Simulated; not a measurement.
Entries from a set of simulations; values are calculated unless marked as measured.

## Ca3Co2O6: parallel and opposed starts

The structure is trigonal, space group R-3c (No. 167). Conventional cell: a = 9.043 Å, b = 9.043 Å, c = 10.409 Å, α = 90.00°, β = 90.00°, γ = 120.00°. Nearest to Ca lie 8 O at 2.34 to 2.53 Å. Nearest to Co lie 6 O at 1.91 Å. Nearest to Co lie 6 O at 2.05 Å. O has 2 Co at 1.91 to 2.05 Å and 4 Ca at 2.34 to 2.53 Å nearest. Farther neighbours and most contacts between anions are not listed.

* method: PBEsol with U = 3.5 eV on Co d; plane-wave spin-polarised DFT, collinear, default PAW files, self-consistent single point (and 2 further levels or steps)
* program: unnamed code
* settings of one run: cutoff 420 eV, 6×6×6 k-mesh, Fermi-Dirac occupations, smearing width 0.05 eV, start orbitals atoms
* cost: 6 runs, 7.6 min in all on 1 × NVIDIA GB200 with 32 threads of Arm Neoverse V2, shared host (the runs of this entry)
* notes: In doubt: couplings from runs with rigid moments are approximate, which bears on exchange couplings and what follows from them. The run is spin-polarised, with a total moment of -8.00 μB a cell. The program’s warnings: seeded moment not kept and symmetry narrowed by occupation matrices. Functional: PBEsol with U = 3.5 eV on Co d. Moments collapse or turn in other orders of this system. The cell is a computed entry of a database, at its computed volume; whether it is the phase that this substance takes at low temperature was not checked, so the results belong to this structure alone.
* lowest state found: ferromagnetic (initial antiferro ++−−)
* largest site moment in that state: 2.86 μB
* net moment a cell in that state: -8 μB
* next state: antiferromagnetic, 4.81 meV a magnetic atom higher

Of the runs that finished, the ferromagnetic state from the start «antiferro ++−−» lies lowest, with moments up to 2.86 μB, 4.8 meV a magnetic atom below the next, an antiferromagnetic state. A coupling run on the lowest state with moments reads a negative rotation (-5.9 meV a cell at q = (0.33, 0.33, 0.33) of its cell, a point of a coarse mesh), so another order, collinear or not, may lie lower; for orders in the ranking the self-consistent energies outweigh this reading.

### LiNiPO4: parallel and opposed starts

The structure is orthorhombic, space group Pnma (No. 62). Conventional cell: a = 10.032 Å, b = 5.854 Å, c = 4.677 Å, α = 90.00°, β = 90.00°, γ = 90.00°. Nearest to Li lie 6 O at 2.10 to 2.15 Å. Nearest to Ni lie 6 O at 2.01 to 2.14 Å. P has 4 O at 1.53 to 1.55 Å nearest. Nearest to O lie 1 P at 1.53 Å and 1 Ni at 2.08 Å and 2 Li at 2.15 Å. Nearest to O lie 1 P at 1.55 Å and 1 Ni at 2.01 Å and 2 Li at 2.10 Å. Nearest to O lie 1 P at 1.55 Å and 2 Ni at 2.05 to 2.14 Å and 1 Li at 2.14 Å. Farther neighbours and most contacts between anions are not listed.

| Property | Result |
| --- | --- |
| method | PBEsol with U = 6 eV on Ni d; plane-wave spin-polarised DFT, collinear, default PAW files, self-consistent single point (and 2 further levels or steps) |
| program | unnamed code |
| settings of one run | cutoff 420 eV, 4×4×6 k-mesh, Fermi-Dirac occupations, smearing width 0.1 eV, start orbitals atoms |
| cost | 9 runs, 52 s in all on 1 × NVIDIA GB200 with 32 threads of Arm Neoverse V2, shared host (the runs of this entry) |
| notes | In doubt: couplings from runs with rigid moments are approximate, which bears on exchange couplings and what follows from them; warnings of the run leave room for a lower electronic state (in some of the runs), so energies may not be the lowest and differences between runs may mislead. Functional: PBEsol with U = 6 eV on Ni d. The cell is a database entry; whether it is the phase that this substance takes at low temperature was not checked, so the results belong to this structure alone. |
| lowest state found | antiferromagnetic (initial antiferro +−+−) |
| largest site moment in that state | 1.71 μB |
| net moment a cell in that state | 0 μB |
| next state | antiferromagnetic, 2.97 meV a magnetic atom higher |

Of the runs that finished, the antiferromagnetic state from the start «antiferro +−+−» lies lowest, with moments up to 1.71 μB, 3.0 meV a magnetic atom below the next, another antiferromagnetic state. The moments on Ni change by no more than 1 % between the orders, so they keep their size.

## Ca2CoSi2O7: which magnetic order is lowest

Symmetry: P-42_1m, No. 113, tetragonal system. Conventional cell: a = 7.844 Å, b = 7.844 Å, c = 5.027 Å, α = 90.00°, β = 90.00°, γ = 90.00°. Ca has 8 O at 2.43 to 2.71 Å nearest. Co has 4 O at 1.94 Å nearest. Nearest to Si lie 4 O at 1.59 to 1.65 Å. Nearest to O lie 2 Si at 1.65 Å and 2 Ca at 2.50 Å. Nearest to O lie 1 Si at 1.59 Å and 3 Ca at 2.47 to 2.71 Å. Nearest to O lie 1 Si at 1.61 Å and 1 Co at 1.94 Å and 2 Ca at 2.43 to 2.68 Å. Farther neighbours and most contacts between anions are not listed.

| Property | Result |
| --- | --- |
| method | PBEsol with U = 3.5 eV on Co d; plane-wave spin-polarised DFT, collinear, default PAW files, self-consistent single point (and 2 further levels or steps) |
| program | unnamed code |
| settings of one run | cutoff 420 eV, 4×4×6 k-mesh, Fermi-Dirac occupations, smearing width 0.02 eV, start orbitals atoms |
| cost | 4 runs, 24 s in all on 1 × NVIDIA GB200 with 32 threads of Arm Neoverse V2, shared host (the runs of this entry) |
| notes | In doubt: couplings from runs with rigid moments are approximate, which bears on exchange couplings and what follows from them; warnings of the run leave room for a lower electronic state (in some of the runs), so energies may not be the lowest and differences between runs may mislead. Functional: PBEsol with U = 3.5 eV on Co d. The cell is a database entry; whether it is the phase that this substance takes at low temperature was not checked, so the results belong to this structure alone. |
| lowest state found | antiferromagnetic (initial antiferro +−) |
| largest site moment in that state | 2.43 μB |
| net moment a cell in that state | 0 μB |
| next state | ferromagnetic, 4.86 meV a magnetic atom higher |

Of the runs that finished, the antiferromagnetic state from the start «antiferro +−» lies lowest, with moments up to 2.43 μB, 4.9 meV a magnetic atom below the next, a ferromagnetic state. The moments on Co change by no more than 1 % between the orders, so they keep their size.

## Collinear magnetic orders of Cu2SeO4

Symmetry: P2_1/c, No. 14, monoclinic system. Conventional cell: a = 6.994 Å, b = 5.937 Å, c = 10.746 Å, α = 90.00°, β = 128.17°, γ = 90.00°. Cu has 6 O at 1.95 to 2.47 Å nearest. Nearest to Cu lie 4 O at 1.93 to 1.96 Å. Cu has 4 O at 1.93 to 1.95 Å nearest. Se has 3 O at 1.70 to 1.74 Å nearest. Nearest to O lie 1 Se at 1.70 Å and 2 Cu at 1.93 to 2.47 Å. Nearest to O lie 1 Se at 1.74 Å and 2 Cu at 1.96 to 2.01 Å. Farther neighbours and most contacts between anions are not listed.

| Quantity | Value |
| --- | --- |
| method | PBEsol with U = 6 eV on Cu d; plane-wave spin-polarised DFT, collinear, default PAW files, self-consistent single point (and 2 further levels or steps) |
| program | unnamed code |
| settings of one run | cutoff 420 eV, 4×4×4 k-mesh, Fermi-Dirac occupations, smearing width 0.02 eV, start orbitals atoms |
| cost | 8 runs, 91 s in all on 1 × NVIDIA GB200 with 32 threads of Arm Neoverse V2, shared host (the runs of this entry) |
| notes | In doubt: couplings from runs with rigid moments are approximate, which bears on exchange couplings and what follows from them. Functional: PBEsol with U = 6 eV on Cu d. The cell is a computed entry of a database, at its computed volume; whether it is the phase that this substance takes at low temperature was not checked, so the results belong to this structure alone. A coupling run on the lowest state with moments reads a negative rotation (-112 meV a cell at q = (-0.50, 0.00, 0.00) of its cell, a point of a coarse mesh), so another order, collinear or not, may lie lower; for orders in the ranking the self-consistent energies outweigh this reading. The couplings rank the orders otherwise than the self-consistent runs; why was not tested. |
| lowest state found | antiferromagnetic (initial antiferro +−−−++−+) |
| largest site moment in that state | 0.636 μB |
| net moment a cell in that state | 0 μB |
| next state | antiferromagnetic, 0.184 meV a magnetic atom higher |

Of the runs that finished, the antiferromagnetic state from the start «antiferro +−−−++−+» lies lowest, with moments up to 0.636 μB, 0.18 meV a magnetic atom below the next, another antiferromagnetic state. The two lowest states lie so close that the mesh, the functional or spin–orbit coupling could swap them.

[Hosts, paths, dates, database ids (printed as entryN), source tags and the programs' standing remarks are cut or masked in the printed files.]

[Where a cell is said to come from a database of computed structures, the database is the Materials Project.]
